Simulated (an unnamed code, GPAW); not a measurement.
ZnS (P6_3mc):

Space group P6_3mc (No. 186). a = 3.811 Å, b = 3.811 Å, c = 6.234 Å, α = 90.00°, β = 90.00°, γ = 120.00°
| atom | site | symmetry | x | y | z |
| --- | --- | --- | --- | --- | --- |
| Zn | 2b | 3m. | 0.6667 | 0.3333 | 0.5000 |
| S | 2b | 3m. | 0.6667 | 0.3333 | 0.8850 |

Task: How large are the leading components of χ(2) far below the gap, by density functional theory with LDA and PBE, without spin-orbit coupling?

Result: By program:

```json
{"component": "xxz", "GPAW, LDA, without local fields, mesh 10×10×4 (pm/V)": "23.7", "unnamed code, PBE, with local fields (pm/V)": "11.5"}
{"component": "yyz", "GPAW, LDA, without local fields, mesh 10×10×4 (pm/V)": "-", "unnamed code, PBE, with local fields (pm/V)": "11.5"}
{"component": "zxx", "GPAW, LDA, without local fields, mesh 10×10×4 (pm/V)": "24.5", "unnamed code, PBE, with local fields (pm/V)": "-"}
{"component": "zzz", "GPAW, LDA, without local fields, mesh 10×10×4 (pm/V)": "54.4", "unnamed code, PBE, with local fields (pm/V)": "31.2"}
```

Sizes are given without sign; a dash marks a component that a run didn't give. The space group P6_3mc has no centre of inversion. The columns differ in physics, since local fields as a rule lower χ(2), and sums over mesh points converge slowly, so differences of tens of per cent are common.

Measured cost of this study's runs, whether or not they are used above (ZnS, 4 atoms), on shared hosts:

| program | run | level | k-mesh | cutoff | hardware | wall time |
| --- | --- | --- | --- | --- | --- | --- |
| unnamed code | SCF and bands | PBE | 7×7×4 | 420 eV | 4 threads of Arm Neoverse V1 | 3.7 s |
| unnamed code | dielectric response | PBE | 7×7×4 | 420 eV | 4 threads of Arm Neoverse V1 | 5.6 min |

Each time is that of one step. Some steps read the files of earlier runs, which need not all be listed here.

[Logs are printed without paths, hosts, clocks, repeated set-up lines and the standing remarks that a program may print on its own settings, such as how far it seeks lower states.]
